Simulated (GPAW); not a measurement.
# How MgO (Periclase) absorbs and reflects light

Wanted: where MgO (Periclase) starts to absorb, how strongly, and its refractive index. The cell comes from an older database entry, whose edges can differ from later determinations, mostly by under a per cent.

Method: DFT, PBE, plane-wave PAW (GPAW data sets), scalar-relativistic, RPA, optical limit, in GPAW 26.7.0.

The database entry behind the starting cell differs from later determinations by our own check (about 0.1 % long), so it need not match the best structure at ambient conditions.

## 1. The starting structure

The structure is cubic, space group Fm-3m (No. 225). The conventional cell has a = 4.217 Å, b = 4.217 Å, c = 4.217 Å, α = 90.00°, β = 90.00°, γ = 90.00°. Mg has 6 O at 2.11 Å nearest. O has 6 Mg at 2.11 Å nearest. Farther neighbours and most contacts between anions are not listed.

## 2. Ground state

The self-consistent density comes first; it also tells whether there is a gap, which decides the occupations and the need for a Drude term.

This step: DFT, PBE, plane-wave PAW (GPAW data sets), scalar-relativistic, ground state (GPAW 26.7.0).

File gs.py:

```python
from ase import Atoms
from ase.dft.bandgap import bandgap
from gpaw import GPAW, PW, FermiDirac

atoms = Atoms(['Mg', 'O'],
              cell=[[0.000000000000, 2.108500000000, 2.108500000000],
                    [2.108500000000, 0.000000000000, 2.108500000000],
                    [2.108500000000, 2.108500000000, 0.000000000000]],
              scaled_positions=[[0.000000000000, 0.000000000000, 0.000000000000],
                                [0.500000000000, 0.500000000000, 0.500000000000]],
              pbc=[True, True, True])
atoms.calc = GPAW(mode=PW(500), xc='PBE', kpts={'size': (11, 11, 11), 'gamma': True},
                  occupations=FermiDirac(0.05), maxiter=150, txt='gs.txt')
print('energy (eV)', atoms.get_potential_energy())
print('Fermi level (eV)', atoms.calc.get_fermi_level())
print('valence electrons', atoms.calc.get_number_of_electrons())
print('gap (eV)', bandgap(atoms.calc, output=None)[0])
print('direct gap (eV)', bandgap(atoms.calc, direct=True, output=None)[0])
atoms.calc.write('gs.gpw')
```

On the command line:

```bash
$ OMP_NUM_THREADS=1 python gs.py
```

Numbers of over 12 decimals in the logs are rounded to 6 here.

Output:

```text
__  _  _
 | _ |_)|_||  |
 |__||  | ||/\| - 26.7.0

Versions:
  Python: 3.12.14
  ASE:    3.29.0
  Numpy:  2.5.5
  Scipy:  1.18.1
  Libxc:  7.0.0

Input parameters:
  mode=PW(ecut=500.0),
  kpts=MonkhorstPack(size=(11, 11, 11), gamma=True),
  maxiter=150,
  occupations=Occupations(name='fermi-dirac', width=0.05, fixmagmom=False),
  xc=XC(name='PBE')

Diagonalizing LCAO Hamiltonian
Converting LCAO to pw mode

              O

       Mg

Atoms  # Å, Bohr magnetons
|   | symbol |        x |        y |        z |    initial magnetic moments |
| 0 |     Mg | 0.000000 | 0.000000 | 0.000000 | ( 0.0000,  0.0000,  0.0000) |
| 1 |      O | 2.108500 | 2.108500 | 2.108500 | ( 0.0000,  0.0000,  0.0000) |

Unit cell  # Å
| periodic |        x |        y |        z |  lengths |    angles |
|      yes | 0.000000 | 2.108500 | 2.108500 | 2.981869 | 60.000000 |
|      yes | 2.108500 | 0.000000 | 2.108500 | 2.981869 | 60.000000 |
|      yes | 2.108500 | 2.108500 | 0.000000 | 2.981869 | 60.000000 |

Number of symmetries: 48
Symmetry operations  # r_c * U_cc + t_c -> r_c
|    | kind |            matrix            |
|  0 |  σ   |  1, 0, 0,  1, 0,-1,  1,-1, 0 |
|  1 |  C2  |  1, 0, 0,  1,-1, 0,  1, 0,-1 |
|  2 |  E   |  1, 0, 0,  0, 1, 0,  0, 0, 1 |
|  3 |  σ   |  1, 0, 0,  0, 0, 1,  0, 1, 0 |
|  4 |  C4  |  1, 0,-1,  1, 0, 0,  1,-1, 0 |
|  5 |  S6  |  1, 0,-1,  1,-1, 0,  1, 0, 0 |
|  6 |  σ   |  1, 0,-1,  0, 1,-1,  0, 0,-1 |
|  7 |  C3  |  1, 0,-1,  0, 0,-1,  0, 1,-1 |
|  8 |  S6  |  1,-1, 0,  1, 0, 0,  1, 0,-1 |
|  9 |  C4  |  1,-1, 0,  1, 0,-1,  1, 0, 0 |
| 10 |  C3  |  1,-1, 0,  0,-1, 1,  0,-1, 0 |
| 11 |  σ   |  1,-1, 0,  0,-1, 0,  0,-1, 1 |
| 12 |  σ   |  0, 1, 0,  1, 0, 0,  0, 0, 1 |
| 13 |  C4  |  0, 1, 0,  0, 1,-1, -1, 1, 0 |
| 14 |  C3  |  0, 1, 0,  0, 0, 1,  1, 0, 0 |
| 15 |  S6  |  0, 1, 0, -1, 1, 0,  0, 1,-1 |
| 16 |  C2  |  0, 1,-1,  1, 0,-1,  0, 0,-1 |
| 17 |  σ   |  0, 1,-1,  0, 1, 0, -1, 1, 0 |
| 18 |  S4  |  0, 1,-1,  0, 0,-1,  1, 0,-1 |
| 19 |  C4  |  0, 1,-1, -1, 1, 0,  0, 1, 0 |
| 20 |  C3  |  0, 0, 1,  1, 0, 0,  0, 1, 0 |
| 21 |  σ   |  0, 0, 1,  0, 1, 0,  1, 0, 0 |
| 22 |  S6  |  0, 0, 1,  0,-1, 1, -1, 0, 1 |
| 23 |  C4  |  0, 0, 1, -1, 0, 1,  0,-1, 1 |
| 24 |  S4  |  0, 0,-1,  1, 0,-1,  0, 1,-1 |
| 25 |  C3  |  0, 0,-1,  0, 1,-1,  1, 0,-1 |
| 26 |  C2  |  0, 0,-1,  0,-1, 0, -1, 0, 0 |
| 27 |  S6  |  0, 0,-1, -1, 0, 0,  0,-1, 0 |
| 28 |  S4  |  0,-1, 1,  1,-1, 0,  0,-1, 0 |
| 29 |  C4  |  0,-1, 1,  0, 0, 1, -1, 0, 1 |
| 30 |  C2  |  0,-1, 1,  0,-1, 0,  1,-1, 0 |
| 31 |  σ   |  0,-1, 1, -1, 0, 1,  0, 0, 1 |
| 32 |  C3  |  0,-1, 0,  1,-1, 0,  0,-1, 1 |
| 33 |  S6  |  0,-1, 0,  0, 0,-1, -1, 0, 0 |
| 34 |  S4  |  0,-1, 0,  0,-1, 1,  1,-1, 0 |
| 35 |  C2  |  0,-1, 0, -1, 0, 0,  0, 0,-1 |
| 36 |  C2  | -1, 1, 0,  0, 1, 0,  0, 1,-1 |
| 37 |  S6  | -1, 1, 0,  0, 1,-1,  0, 1, 0 |
| 38 |  S4  | -1, 1, 0, -1, 0, 1, -1, 0, 0 |
| 39 |  C3  | -1, 1, 0, -1, 0, 0, -1, 0, 1 |
| 40 |  S6  | -1, 0, 1,  0, 0, 1,  0,-1, 1 |
| 41 |  C2  | -1, 0, 1,  0,-1, 1,  0, 0, 1 |
| 42 |  C3  | -1, 0, 1, -1, 1, 0, -1, 0, 0 |
| 43 |  S4  | -1, 0, 1, -1, 0, 0, -1, 1, 0 |
| 44 |  C2  | -1, 0, 0,  0, 0,-1,  0,-1, 0 |
| 45 |  i   | -1, 0, 0,  0,-1, 0,  0, 0,-1 |
| 46 |  σ   | -1, 0, 0, -1, 1, 0, -1, 0, 1 |
| 47 |  C2  | -1, 0, 0, -1, 0, 1, -1, 1, 0 |

BZ-sampling:
  Number of BZ points: 1331
  Number of IBZ points: 56

  Monkhorst-Pack size: [11, 11, 11]
  Monkhorst-Pack shift: [0, 0, 0]

K-points  # in reciprocal-cell coordinates
|     |                                coordinates |     weight |
|   0 | (  0.00000000,   0.00000000,   0.00000000) | 0.00075131 |
|   1 | (  0.09090909,   0.09090909,   0.00000000) | 0.00450789 |
|   2 | (  0.09090909,   0.09090909,   0.09090909) | 0.00601052 |
|   3 | (  0.18181818,   0.09090909,   0.09090909) | 0.00901578 |
|   4 | (  0.18181818,   0.18181818,   0.00000000) | 0.00450789 |
|   5 | (  0.18181818,   0.18181818,   0.09090909) | 0.01803156 |
|   6 | (  0.18181818,   0.18181818,   0.18181818) | 0.00601052 |
|   7 | (  0.27272727,   0.18181818,   0.09090909) | 0.01803156 |
|   8 | (  0.27272727,   0.18181818,   0.18181818) | 0.01803156 |
|   9 | (  0.27272727,   0.27272727,   0.00000000) | 0.00450789 |
| ... |                                            |            |
|  55 | (  0.45454545,   0.45454545,   0.45454545) | 0.00601052 |

Plane wave coefficients: 531
Cutoff: 500.0 eV

Spin-components: 1 (collinear spins)
Bands:           12
Projectors:      10
Spin-degeneracy: 2
Datatype:        complex128

Parallelization:
  kpt:    1
  domain: 1
  band:   1

Density:
  Valence electrons: 16.0
  Components: 1
  Grid points: [16 16 16]
  Charge: 0.0  # |e|

Potential:
  Grid points: [16 16 16]

species:
  Mg:
    name:    Magnesium
    id:
    Z:       12.0
    valence: 10
    core:    2
    charge:  0.0  # [|e|]
    compensation charges:
      type: gauss
      rc: 0.33  # [Å]
      lmax: 2
    cutoffs:
      filter: 1.86  # [Å]
      core: 0.54  # [Å]
    projectors
    | kind |    occ | energy [eV] | rcut [Å] |
    |   2s |  2.000 |     -79.840 |    1.090 |
    |   3s |  2.000 |      -4.705 |    1.090 |
    |   2p |  6.000 |     -46.613 |    1.085 |
    |   3p |  0.000 |      -1.330 |    1.085 |
    |    d |        |       0.000 |    1.037 |

    Using partial waves for Mg as LCAO basis

  O:
    name:    Oxygen
    id:
    Z:       8.0
    valence: 6
    core:    2
    charge:  0.0  # [|e|]
    compensation charges:
      type: gauss
      rc: 0.21  # [Å]
      lmax: 2
    cutoffs:
      filter: 1.17  # [Å]
      core: 0.83  # [Å]
    projectors
    | kind |    occ | energy [eV] | rcut [Å] |
    |   2s |  2.000 |     -23.961 |    0.688 |
    |   2p |  4.000 |      -9.029 |    0.598 |
    |    s |        |       3.251 |    0.688 |
    |    p |        |      18.182 |    0.598 |
    |    d |        |       0.000 |    0.619 |

    Using partial waves for O as LCAO basis

Reference energy: -7490.497190  # eV

eigensolver:
  PPCG
  Converge bands: occupied
  niter=2

density mixing:
  MSR1-Mixer
  Pratt-step length: 0.05
  Maximum mixing coefficient: 0.75
  Old densities: 10
  SVD Regularization: 0.005
  Good broyden scale: 1.0
  Trust region scale: 1.0
  Backstep threshold: 4.0
  History deletion threshold: 6.0
  Fourier metric: weight=20.0, sigma=0.015

occupation numbers:
  Fermi-Dirac:
    width: 0.0500  # eV

poisson solver:
  ecut: 4000.0  # eV

xc functional:
  name: PBE with 2 nearest neighbor stencil

convergence criteria:
- Maximum [total energy] change in last 3 cyles: 0.0005 eV / valence electron
- Maximum integral of absolute [dens]ity change: 0.0001 electrons / valence electron
- Maximum integral of absolute [eigenst]ate change: 4e-08 eV^2 / valence electron
maximum number of iterations: 150

SCF iterations
|iter     |      energy | eigst |  dens |
|iter:   1||  -13.000138 | +0.20 |       |
|iter:   2||  -12.673060 | -1.82 | -0.99 |
|iter:   3||  -11.770336 | -0.97 | -1.04 |
|iter:   4||  -11.774679 | -2.88 | -1.58 |
|iter:   5||  -11.779470 | -2.78 | -1.85 |
|iter:   6||  -11.779547c| -5.07 | -2.97 |
|iter:   7||  -11.779569c| -6.01 | -3.35 |
|iter:   8||  -11.779569c| -7.44c| -4.37c|

Converged in 8 steps
SCF loop duration: 7.715 s (0.964 s/step)
Energy contributions relative to reference atoms: (reference = -7490.497190)

Energy contributions:
  Kinetic:           9.542254
  Coulomb:          -7.251139
  Zero:             -0.001212
  External:          0.000000
  Xc:              -14.069471
  Entropy:          -0.000000
  Spinorbit:         0.000000
  ----------------------------
  Free energy:     -11.779569
  Extrapolated:    -11.779569

dipole moment: (-6.047426, -6.047426, -6.047426)  # |e|*Ang

Fermi level: 5.770
Eigenvalues  # (at kpt = [0.000, 0.000, 0.000])
| band index |      eig [eV] | occ [0-2] |
|          0 |       -67.545 |     2.000 |
|          1 |       -34.291 |     2.000 |
|          2 |       -34.291 |     2.000 |
|          3 |       -34.291 |     2.000 |
|          4 |       -12.392 |     2.000 |
|          5 |         4.825 |     2.000 |
|          6 |         4.826 |     2.000 |
|          7 |         4.826 |     2.000 |
|          8 |         9.568 |     0.000 |
|          9 |        24.538 |     0.000 |
|         10 |        29.021 |     0.000 |
|         11 |        29.146 |     0.000 |

Gap: 4.742 eV
Transition (v -> c):
  (s=0, k=0, n=7, [0.00, 0.00, 0.00]) -> (s=0, k=0, n=8, [0.00, 0.00, 0.00])
No difference between direct/indirect transitions

--- standard output ---
energy (eV) -11.779569
Fermi level (eV) 5.770399
valence electrons 16.0
gap (eV) 4.742429
direct gap (eV) 4.742429
```

Elapsed: 11 s, on 1 thread of Arm Neoverse N1, shared host; peak memory 0.13 GiB.

Read-outs, printed or worked out from the files:

```
energy                 : -11.78 eV
Fermi energy           : 5.770 eV
gap on the k-mesh      : 4.742 eV
direct gap on the mesh : 4.742 eV
electrons              : 16
```

There is a gap, 4.74 eV on this mesh (points off the mesh can give less), so no carriers' term is needed.

## 3. Bands for the response

At the fixed density, many empty bands are solved on the mesh of the response, since the spectrum sums over them.

This step: DFT, PBE, plane-wave PAW (GPAW data sets), scalar-relativistic, bands at fixed density (GPAW 26.7.0).

File nscf.py:

```python
from ase.dft.bandgap import bandgap
from gpaw import GPAW, FermiDirac

calc = GPAW('gs.gpw').fixed_density(kpts={'size': (19, 19, 19), 'gamma': True}, nbands=33, convergence={'bands': 27},
                                    occupations=FermiDirac(0.001), txt='nscf.txt')
print('gap (eV)', bandgap(calc, output=None)[0])
print('direct gap (eV)', bandgap(calc, direct=True, output=None)[0])
print('top band over the Fermi level (eV)', min(calc.get_eigenvalues(kpt=k)[26] for k in range(len(calc.get_ibz_k_points()))) - calc.get_fermi_level())
calc.write('full.gpw', mode='all')
```

On the command line:

```bash
$ OMP_NUM_THREADS=1 python nscf.py
```

Output:

```text
Diagonalizing LCAO Hamiltonian
Converting LCAO to pw mode
convergence criteria:
- Maximum integral of absolute [eigenst]ate change: 4e-08 eV^2 / valence electron
maximum number of iterations: 150

SCF iterations
|iter     |      energy | eigst |  dens |
|iter:   1||             | +3.26 |       |
|iter:   2||             | +1.57 |       |
|iter:   3||             | -0.32 |       |
|iter:   4||             | -1.97 |       |
|iter:   5||             | -3.80 |       |
|iter:   6||             | -5.28 |       |
|iter:   7||             | -6.37 |       |
|iter:   8||             | -7.24 |       |
|iter:   9||             | -7.82c|       |
SCF steps: 9
  __  _  _
 | _ |_)|_||  |
 |__||  | ||/\| - 26.7.0

Versions:
  Python: 3.12.14
  ASE:    3.29.0
  Numpy:  2.5.5
  Scipy:  1.18.1
  Libxc:  7.0.0

Input parameters:
  mode=PW(ecut=500.0),
  convergence={'bands': 27},
  gpts=array([16, 16, 16]),
  kpts=MonkhorstPack(size=(19, 19, 19), gamma=True),
  maxiter=150,
  nbands=33,
  occupations=Occupations(name='fermi-dirac', width=0.001, fixmagmom=False),
  parallel={},
  xc=XC(name='PBE')

--- standard output ---
gap (eV) 4.726596
direct gap (eV) 4.742429
top band over the Fermi level (eV) 47.713715
```

It took 89 s on 1 thread; peak memory 0.21 GiB.

Numbers from this step:

| Item | Value |
| --- | --- |
| gap on the k-mesh | 4.727 eV |

## 4. Dielectric function, RPA

Transitions between filled and empty bands, summed over the zone, give the optical response, so mesh, band count and broadening shape it.

The induced potential is part of this response.

This step: DFT, PBE, plane-wave PAW (GPAW data sets), scalar-relativistic, RPA, optical limit (GPAW 26.7.0).

File df.py:

```python
from gpaw.response.df import DielectricFunction

df = DielectricFunction('full.gpw', frequencies={'type': 'nonlinear', 'domega0': 0.03, 'omega2': 8},
                        ecut=60,
                        eta=0.2,
                        nbands=27,
                        txt='df.txt')
for direction in ['x']:
    df.get_dielectric_function(xc='RPA', direction=direction, filename=f'df_{direction}.csv')
```

On the command line:

```bash
$ OMP_NUM_THREADS=1 python df.py
```

Output:

```text
Using integrator: PointIntegrator
NonLinearFrequencyDescriptor(from 0.000 to 129.080 eV, 561 points)
Nonperiodic BCs:  [False False False]
Using integrator: PointIntegrator
NonLinearFrequencyDescriptor(from 0.000 to 129.080 eV, 561 points)
Nonperiodic BCs:  [False False False]

Calculating chi0 body with:
    Ground state adapter containing:
    Number of spins: 1
    Number of kpoints: 6859
    Number of irreducible kpoints: 220
    Number of completely occupied states: 8
    Number of partially occupied states: 8

    Linear response parametrization:
    q_c: [0.0, 0.0, 0.0]
    Number of frequency points: 561
    Planewave cutoff: 60.0
    Number of bands: 27
    Number of planewaves: 15
    Broadening (eta): 0.2

Integrating chi0 body.

Symmetries of q_c:
    Direct symmetries (Uq -> q): 48
    Indirect symmetries (TUq -> q): 0
In total 48 allowed symmetries.

220 groups of equivalent kpoints. 96.792535% reduction.

Integral kind: spectral function

Calculating chi0 optical extensions with:
    Ground state adapter containing:
    Number of spins: 1
    Number of kpoints: 6859
    Number of irreducible kpoints: 220
    Number of completely occupied states: 8
    Number of partially occupied states: 8

    Linear response parametrization:
    Number of frequency points: 561
    Planewave cutoff: 60.0
    Number of bands: 27
    Number of planewaves: 15
    Broadening (eta): 0.2
Integrating chi0 head and wings.

Symmetries of q_c:
    Direct symmetries (Uq -> q): 48
    Indirect symmetries (TUq -> q): 0
In total 48 allowed symmetries.

220 groups of equivalent kpoints. 96.792535% reduction.

Integral kind: spectral function wings
```

Run time: 16 s. Hardware: 1 thread; peak memory 0.21 GiB.

Numbers from this step:

- electronic dielectric constant ε∞, mean over x, y and z (by symmetry where fewer were run): 3.048
- main peak of Im epsilon, first axis: 11.08 eV
- centre of weight of the strongest loss peak in the window: 23.06 eV

Values under the direct gap are tails of Lorentzian lines. Im ε, E ∥ x against photon energy; read off at these points:

```tsv
photon energy (eV)	Im ε, E ∥ x
0.0	0
1.0	0.00839
2.0	0.0187
3.0	0.0351
4.0	0.0755
5.0	0.517
6.0	1.06
7.0	1.30
8.0	1.94
8.8	3.09
9.0	3.06
10.0	2.81
11.0	3.93
12.0	2.66
13.0	2.19
14.0	1.85
15.0	2.31
15.4	2.53
16.0	2.24
17.0	2.10
18.0	2.32
18.2	2.37
19.0	1.32
20.0	0.802
21.0	0.971
22.0	0.659
23.0	0.514
24.0	0.386
25.0	0.308
26.0	0.261
27.0	0.215
28.0	0.231
29.0	0.195
30.0	0.254
31.0	0.356
32.0	0.307
33.0	0.243
34.0	0.249
35.0	0.210
36.0	0.212
```

Re ε, E ∥ x against photon energy:

```tsv
photon energy (eV)	Re ε, E ∥ x
0	3.05
2	3.13
4	3.52
6	3.87
8	4.18
10	2.77
12	0.757
14	1.27
16	0.683
18	0.252
20	-0.0738
22	0.0493
24	0.259
26	0.447
28	0.663
30	0.789
32	0.676
34	0.734
36	0.816
```

The reflectivity at normal incidence, E ∥ x has structure finer than the step of the table below, so its rows give means over 1 eV, whole bins alone (the curve runs from 0 to 36 eV). Peaks (eV: height): 11.3: 21.2, 18.9: 28.9, 21.6: 18.2.

The reflectivity at normal incidence, E ∥ x by photon energy; means over each step:

photon energy (eV), reflectivity at normal incidence, E ∥ x (%) and a bar:
```
        1        7.5 #######
        2        7.7 ########
        3        8.3 ########
        4        9.3 #########
        5       11.1 ###########
        6       11.6 ############
        7       12.4 #############
        8       14.6 ###############
        9       16.3 #################
       10       14.6 ###############
       11       19.6 #####################
       12       17.6 ##################
       13       13.3 ##############
       14       10.1 ##########
       15       12.8 #############
       16       15.5 ################
       17       16.2 #################
       18       20.4 #####################
       19       28.1 ##############################
       20       20.4 #####################
       21       14.2 ###############
       22       16.7 #################
       23       13.3 ##############
       24        9.7 ##########
       25        6.5 ######
       26        4.3 ####
       27        2.6 ##
       28        1.6 #
       29        1.2 
       30        0.8 
       31        1.3 #
       32        1.7 #
       33        1.1 
       34        1.0 
       35        0.8
```

Table of refractive index n and extinction k by photon energy:

```tsv
photon energy (eV)	n	k
0	1.75	0
1	1.75	0.00240
2	1.77	0.00529
3	1.81	0.00970
4	1.88	0.0201
5	1.99	0.130
6	1.99	0.267
7	2.00	0.326
8	2.10	0.463
9	1.95	0.783
10	1.83	0.765
11	1.81	1.09
12	1.33	1.00
13	1.26	0.869
14	1.32	0.698
15	1.42	0.813
16	1.23	0.912
17	1.12	0.936
18	1.14	1.02
19	0.673	0.981
20	0.605	0.663
21	0.769	0.632
22	0.596	0.553
23	0.593	0.433
24	0.602	0.321
25	0.641	0.240
26	0.695	0.188
27	0.753	0.143
28	0.826	0.140
29	0.834	0.117
30	0.899	0.141
31	0.903	0.197
32	0.842	0.182
33	0.870	0.139
34	0.869	0.144
35	0.882	0.119
36	0.911	0.117
```

The Im ε, E ∥ x has structure finer than the step of the table below, so its rows give means over 2 eV, whole bins alone (the curve runs from 0 to 36 eV). Peaks (eV: height): without local fields 11.1: 4.75, 15.3: 3.32; with local fields 11.1: 3.94, 15.4: 2.55.

Values under the direct gap are tails of Lorentzian lines. The Im ε, E ∥ x by photon energy; means over each step:

```tsv
photon energy (eV)	without local fields	with local fields
2	0.0203	0.0197
4	0.129	0.131
6	0.925	0.964
8	2.10	2.13
10	3.31	3.02
12	3.51	2.89
14	2.50	1.93
16	2.80	2.30
18	1.92	2.01
20	0.790	0.906
22	0.564	0.702
24	0.336	0.397
26	0.234	0.259
28	0.220	0.221
30	0.342	0.260
32	0.280	0.307
34	0.256	0.241
```

Optical constants at common wavelengths, from n + ik = √ε:

```tsv
wavelength (nm)	n	k	R (%)	1/α
1550	1.75	0.002	7.4	65 µm
1064	1.75	0.003	7.5	30 µm
800	1.76	0.004	7.6	16 µm
532	1.78	0.006	7.9	6.5 µm
405	1.81	0.010	8.3	3.2 µm
365	1.83	0.013	8.6	2.3 µm
193	2.00	0.267	11.8	57 nm
```

Below the direct gap, k and the depth come from the tails of the Lorentzian lines, not from transitions.

Rows near the edge hang on the gap, which this functional as a rule makes too small, and phonon-assisted absorption is left out.

## 5. Outcome

| Item | Value |
| --- | --- |
| electronic dielectric constant ε∞, mean over x, y and z (by symmetry where fewer were run) (RPA) | 3.05 |
| main peak of Im epsilon, first axis | 11.1 eV |
| centre of weight of the strongest loss peak in the window, first axis | 23.1 eV |

What this shows: At this level (PBE, RPA) MgO has ε∞ = 3.05 and n = 1.75 at 1550 nm, and Im ε peaks at 11.1 eV. On the mesh the gap is 4.73 eV and the least direct gap 4.74 eV. Local fields change the static value along x from 3.20 to 3.05 (-5 %). Distinct maxima of Im ε, read by a parabola through the highest points, lie at 8.74 eV (3.1), 10.09 eV (2.9), 11.08 eV (3.9) and 15.48 eV (2.6). Excitons and phonon-assisted transitions are missing; PBE gaps are as a rule too small, which pulls the onset down and ε∞ up. The sum runs over mesh points, so small or evenly spaced maxima can still be ripples of the mesh. In this version of GPAW the matrix elements of the optical limit are incomplete, which can lower ε − 1 by up to a tenth where first-row anions or d states rule, and shift it by more in d metals.

[Machine, clock and banner lines and Python warnings are left out of the logs.]

[Logs are printed without paths, hosts, clocks, repeated set-up lines and the standing remarks that a program may print on its own settings, such as how far it seeks lower states.]

[Hosts, paths, dates, database ids (printed as entryN), source tags and the programs' standing remarks are cut or masked in the printed files.]
